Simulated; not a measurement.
# WSe2 (layers cut from the bulk crystal): the gap up the ladder of methods

What gap does each level of theory give for WSe2 (layers cut from the bulk crystal), and in what time?

Calculated with an electronic-structure code; density functionals, hybrids and G0W0, plane waves, PAW.

Most raw output is cut from this account.

## Step 1: The starting structure

The cell holds 9 atoms: 6 Se and 3 W. Its edges and angles: a = 3.234 Å, b = 3.234 Å, c = 54.800 Å, α = 90.0°, β = 90.0°, γ = 120.0°. It derives from WSe2. Regions: layer 1, 3 atoms (2 Se and 1 W); layer 2, 3 atoms (2 Se and 1 W); layer 3, 3 atoms (2 Se and 1 W). Vacuum lies along c.

The structure was relaxed with PBEsol-D3(BJ). At the settings of the band run the largest force is still 0.10 eV/Å. The runs that relaxed it are not among those shown. Spin-orbit coupling is left out unless a step names it. The Coulomb interaction is cut off across the vacuum.

The logs state that the PAW files were generated under PBE.

## Step 2: PBEsol on the 6×6×1 mesh

Levels along a band path and on the mesh show where this functional puts the band edges.

This step: DFT, PBEsol, plane waves, PAW; PAW set soft_1.

input.yaml reads:

```yaml
crystal:
  lattice:
    - [3.2337893724, 0.0, 0.0]
    - [-1.6168946862, 2.800543747, 0.0]
    - [0.0, 0.0, 54.8]
  atoms:
    - { symbol: Se, position: [0.3333333333, 0.6666666667, 0.3559884775] }
    - { symbol: W, position: [0.6666666667, 0.3333333333, 0.3866714842] }
    - { symbol: Se, position: [0.3333333333, 0.6666666667, 0.4173668767] }
    - { symbol: Se, position: [0.6666666667, 0.3333333333, 0.4693430122] }
    - { symbol: W, position: [0.3333333333, 0.6666666667, 0.5] }
    - { symbol: Se, position: [0.6666666667, 0.3333333333, 0.5306569878] }
    - { symbol: Se, position: [0.3333333333, 0.6666666667, 0.5826331233] }
    - { symbol: W, position: [0.6666666667, 0.3333333333, 0.6133285158] }
    - { symbol: Se, position: [0.3333333333, 0.6666666667, 0.6440115225] }
  periodic: [true, true, false]
kpoints:
  mp_grid: { grid: [6, 6, 1] }
  band_path:
    path:
      - [0, 0, 0]
      - [0.5, 0, 0]
      - [0.3333333333333, 0.3333333333333, 0]
      - [0, 0, 0]
    npoints: 10
hamiltonian:
  xc: pbesol
  pseudopotentials: { kind: paw, paw: { folder: soft_1 }, xc_functional: pbe }
scf:
  occupations: { method: fermi_dirac, width: 0.02 }
  n_extra_bands: 7
output:
  eigenvalues: true
  forces: true
  stress: true
  write_density: true
  write_potential: true
  elf: true
  volumetric_format: npy
```

Run with:

```sh
$ dft run input.yaml --threads 2 --pin off --max-ram 92160MiB --backend cuda --events-out ev --progress --plain --runs-dir out --devices 1 --max-vram 13GiB
```

Elapsed: 16 s, on 1 × NVIDIA H100 80GB HBM3 (shared by 6 runs) with 2 threads of AMD EPYC 7R13 (Zen 3), shared host; peak memory 1.2 GiB.

This step gave:

* filled bands: 69
* gap: 0.9289 eV
* valence top at: Γ
* conduction bottom at: k = (0.167, 0.167, 0.000)
* least direct gap: 1.716 eV
* cell height: 54.80 Å
* thickness between outer atoms: 15.78 Å
* ionisation potential (top face): 4.763 eV
* electron affinity (top face): 3.834 eV

Over mesh and path the gap is 0.929 eV, from k = Γ to k = (0.167, 0.167, 0.000). The least direct gap found is 1.716 eV, at k = (0.333, 0.333, 0.000). The program's warnings for this run: xc potential rough in thin density.

## Step 3: PBEsol+SOC on the 6×6×1 mesh

This run has two-component orbitals with spin-orbit coupling.

This step: DFT, PBEsol with spin-orbit coupling, plane waves, PAW; PAW set soft_1.

Changes to input.yaml since step 2:

```diff
@@ -20,13 +20,16 @@
     path:
-      - [0, 0, 0]
-      - [0.5, 0, 0]
-      - [0.3333333333333, 0.3333333333333, 0]
-      - [0, 0, 0]
-    npoints: 10
+      - [0.0, 0.0, 0.0]
+      - [0.5, 0.0, 0.0]
+      - [0.3333333333, 0.3333333333, 0.0]
+      - [0.1666666667, 0.1666666667, 0.0]
+    npoints: 1
 hamiltonian:
   xc: pbesol
-  pseudopotentials: { kind: paw, paw: { folder: soft_1 }, xc_functional: pbe }
+  pseudopotentials: { kind: paw_fr, paw: { folder: soft_1 }, xc_functional: pbe }
 scf:
   occupations: { method: fermi_dirac, width: 0.02 }
-  n_extra_bands: 7
+  n_extra_bands: 14
+magnetization:
+  noncollinear: true
+  spin_orbit: true
 output:
@@ -35,5 +38 @@
   stress: true
-  write_density: true
-  write_potential: true
-  elf: true
-  volumetric_format: npy
```

It took 14 s on 1 × NVIDIA H100 80GB HBM3 (shared by 6 runs) with 2 threads; peak memory 1.3 GiB.

This step gave:

* gap: 0.8588 eV
* valence top at: Γ
* conduction bottom at: k = (0.167, 0.167, 0.000)
* least direct gap: 1.453 eV
* cell height: 54.80 Å
* thickness between outer atoms: 15.78 Å
* ionisation potential (top face): 4.697 eV
* electron affinity (top face): 3.838 eV

Over mesh and listed points the gap is 0.859 eV, from k = Γ to k = (0.167, 0.167, 0.000). The least direct gap found is 1.453 eV, at k = (0.333, 0.333, 0.000). PBEsol+SOC against PBEsol: 0.859 − 0.929 = −0.070 eV, with the same mesh, set of files (read in its fully relativistic form for the spin-orbit run) and cutoff, and both edges at the same k points. The spin-orbit run sees mesh and listed points alone, so its gap is an upper bound: the coupling can move an edge off these points, the more so as this crystal has no centre of inversion, and the change over the zone, its sign included where it is small, is not known.

## Step 4: HSE06 on the 6×6×1 mesh

HSE06 mixes in a quarter of exact exchange at short range.

This step: DFT, HSE06, plane waves, PAW; PAW set soft_1.

Changes to input.yaml since step 3:

```diff
@@ -26,13 +26,12 @@
 hamiltonian:
-  xc: pbesol
-  pseudopotentials: { kind: paw_fr, paw: { folder: soft_1 }, xc_functional: pbe }
+  xc: hse06
+  pseudopotentials: { kind: paw, paw: { folder: soft_1 } }
 scf:
-  occupations: { method: fermi_dirac, width: 0.02 }
-  n_extra_bands: 14
-magnetization:
-  noncollinear: true
-  spin_orbit: true
+  occupations: { method: fixed }
+  n_extra_bands: 7
 output:
   eigenvalues: true
-  forces: true
-  stress: true
+  write_density: true
+  write_potential: true
+  elf: true
+  volumetric_format: npy
```

Wall time 72 s (1 × NVIDIA H100 80GB HBM3 (shared by 6 runs) with 2 threads); peak memory 2.2 GiB.

Numbers from this step:

```
gap                             : 1.422 eV
valence top at                  : Γ
conduction bottom at            : k = (0.167, 0.167, 0.000)
least direct gap                : 2.212 eV
ionisation potential (top face) : 5.054 eV
electron affinity (top face)    : 3.632 eV
exact-exchange fraction         : 0.25
```

Over mesh and listed points the gap is 1.422 eV, from k = Γ to k = (0.167, 0.167, 0.000). The least direct gap found is 2.212 eV, at k = (0.333, 0.333, 0.000). HSE06 against PBEsol: 1.422 − 0.929 = +0.493 eV, with the same mesh, files and cutoff, and both edges at the same k points. The program's warnings for this run: xc potential rough in thin density.

## Step 5: G0W0@PBEsol, 6×6×1 mesh, 660 empty bands, screening to 70 eV, PAW set soft_1 files

G0W0 replaces the xc potential by a self-energy built once from the orbitals of the start. Levels are corrected in the window of bands that the input names, at points of the mesh.

This step: G0W0 on PBEsol, plane waves, PAW; PAW set soft_1.

Changes to input.yaml since step 4:

```diff
@@ -18,20 +18,13 @@
   mp_grid: { grid: [6, 6, 1] }
-  band_path:
-    path:
-      - [0.0, 0.0, 0.0]
-      - [0.5, 0.0, 0.0]
-      - [0.3333333333, 0.3333333333, 0.0]
-      - [0.1666666667, 0.1666666667, 0.0]
-    npoints: 1
 hamiltonian:
-  xc: hse06
-  pseudopotentials: { kind: paw, paw: { folder: soft_1 } }
+  xc: pbesol
+  pseudopotentials: { kind: paw, paw: { folder: soft_1 }, xc_functional: pbe }
 scf:
   occupations: { method: fixed }
-  n_extra_bands: 7
-output:
-  eigenvalues: true
-  write_density: true
-  write_potential: true
-  elf: true
-  volumetric_format: npy
+  convergence: { dr2_threshold: 1.0e-10 }
+gw:
+  n_empty_bands: 660
+  ecut_chi: 70.0
+  qp_bands: [v3, c3]
+  qp_kpoints: band_edges
+  screening: { model: contour_deformation }
```

Elapsed: 98 s, on 1 × NVIDIA H100 80GB HBM3 (shared by 6 runs) with 2 threads; peak memory 2.7 GiB.

Numbers from this step:

```
bands summed                                    : 729
plane waves in the screening matrix             : 639
G0W0 gap over the corrected points              : 1.261 eV
k of the valence top                            : 0, 0, 0
k of the conduction bottom                      : 0.1667, 0.1667, 0
starting gap on the mesh                        : 0.9289 eV
Z at the valence top                            : 0.7559
Z at the conduction bottom                      : 0.7619
least direct G0W0 gap over the corrected points : 2.223 eV
```

Over 5 of 7 irreducible mesh points the G0W0 gap is 1.261 eV, from k = Γ to k = (0.167, 0.167, 0.000). The PBEsol gap of this run on the mesh is 0.929 eV. The two states that bound the G0W0 gap lie that far apart at the start, so the correction of the gap is 1.261 − 0.929 = +0.332 eV.

## Step 6: Gap and time by level

Each gap is the least one over the points named; times are wall times on shared hosts, not benchmarks. A G0W0 time includes the run's own self-consistent start. Runs with listed points see these and the mesh alone, so an edge that moves elsewhere is missed. Rows marked * are further runs, not shown as steps, whose inputs differ from the G0W0 step on the same start in the columns given; solver thresholds can differ too.

| level | mesh | files, cutoff | bands summed, screening | points | gap (eV) | valence top | conduction bottom | least direct gap (eV) | time |
| --- | --- | --- | --- | --- | --- | --- | --- | --- | --- |
| PBEsol | 6×6×1 | soft_1 PAW, 420 eV | - | mesh and path | 0.929 | Γ | (0.167, 0.167, 0.000) | 1.716 | 16 s |
| PBEsol+SOC | 6×6×1 | soft_1 PAW, 420 eV | - | mesh and listed points | 0.859 | Γ | (0.167, 0.167, 0.000) | 1.453 | 14 s |
| HSE06 | 6×6×1 | soft_1 PAW, 420 eV | - | mesh and listed points | 1.422 | Γ | (0.167, 0.167, 0.000) | 2.212 | 72 s |
| G0W0@PBEsol* | 6×6×1 | soft_1 PAW, 420 eV | 332, 38 eV | 5 of 7 irreducible mesh points | 1.194 | Γ | (0.167, 0.167, 0.000) | 2.251 | 34 s |
| G0W0@PBEsol | 6×6×1 | soft_1 PAW, 420 eV | 729, 70 eV | 5 of 7 irreducible mesh points | 1.261 | Γ | (0.167, 0.167, 0.000) | 2.223 | 98 s |

## Step 7: What came out

```json
{
 "PBEsol, over mesh and path": "0.929 eV",
 "PBEsol+SOC, over mesh and listed points": "0.859 eV",
 "HSE06, over mesh and listed points": "1.422 eV",
 "G0W0@PBEsol (729 bands, 6×6×1), over 5 of 7 irreducible mesh points": "1.261 eV",
 "known limits": "finite bands, screening cutoff and k mesh; no spin-orbit coupling in G0W0; screening cutoff under 40 eV in some runs"
}
```

The rows run from 0.859 eV (PBEsol+SOC) to 1.422 eV (HSE06). They differ in bands and screening cutoff of G0W0 and the points over which the gap was sought as well as in level, so only pairs that share these are like for like. PBEsol+SOC against PBEsol: 0.859 − 0.929 = −0.070 eV, with the same mesh, set of files (read in its fully relativistic form for the spin-orbit run) and cutoff, and both edges at the same k points. The spin-orbit run sees mesh and listed points alone, so its gap is an upper bound: the coupling can move an edge off these points, the more so as this crystal has no centre of inversion, and the change over the zone, its sign included where it is small, is not known. HSE06 against PBEsol: 1.422 − 0.929 = +0.493 eV, with the same mesh, files and cutoff, and both edges at the same k points. G0W0@PBEsol (729 bands, 6×6×1) moves the gap of its own start on the mesh by 1.261 − 0.929 = +0.332 eV, between the same two levels. Both edges that PBEsol shows over mesh and path lie at k points where levels were corrected. Levels at other points were not corrected, so a lower G0W0 gap elsewhere in the zone is not ruled out. What spin-orbit coupling does to the G0W0 levels was not computed, so no sum with the G0W0 gap is formed. For G0W0@PBEsol: from 332 bands and 38 eV to 729 bands and 70 eV the gap moves by 1.261 − 1.194 = +0.067 eV; bands and screening cutoff rise together, so their parts are not told apart. Two runs can't test a law of convergence, so the limit is not known. The G0W0 runs are scalar-relativistic. No pair of G0W0 runs that differ in the mesh alone is shown (6×6×1 is a supercell whose nearest images lie 19 Å apart), so the error from the mesh is not known here. G0W0 is shown with one set of atomic data (soft_1 PAW), so the error from the files is not known here. A screening cutoff under 40 eV is crude: G0W0@PBEsol with 332 bands at 38 eV.

[Paths, hosts, dates, memory and timing lines, banners, echoed tables and standing remarks are left out of the program output.]

[Logs are printed without paths, hosts, clocks, repeated set-up lines and the standing remarks that a program may print on its own settings, such as how far it seeks lower states.]

[Runs of the session that timed out or met a known fault of the program may be left out.]

[Cells called generated may have been cut or substituted from an entry of the Crystallography Open Database or the Materials Project.]

[Hosts, paths, dates, database ids (printed as entryN), source tags and the programs' standing remarks are cut or masked in the printed files.]
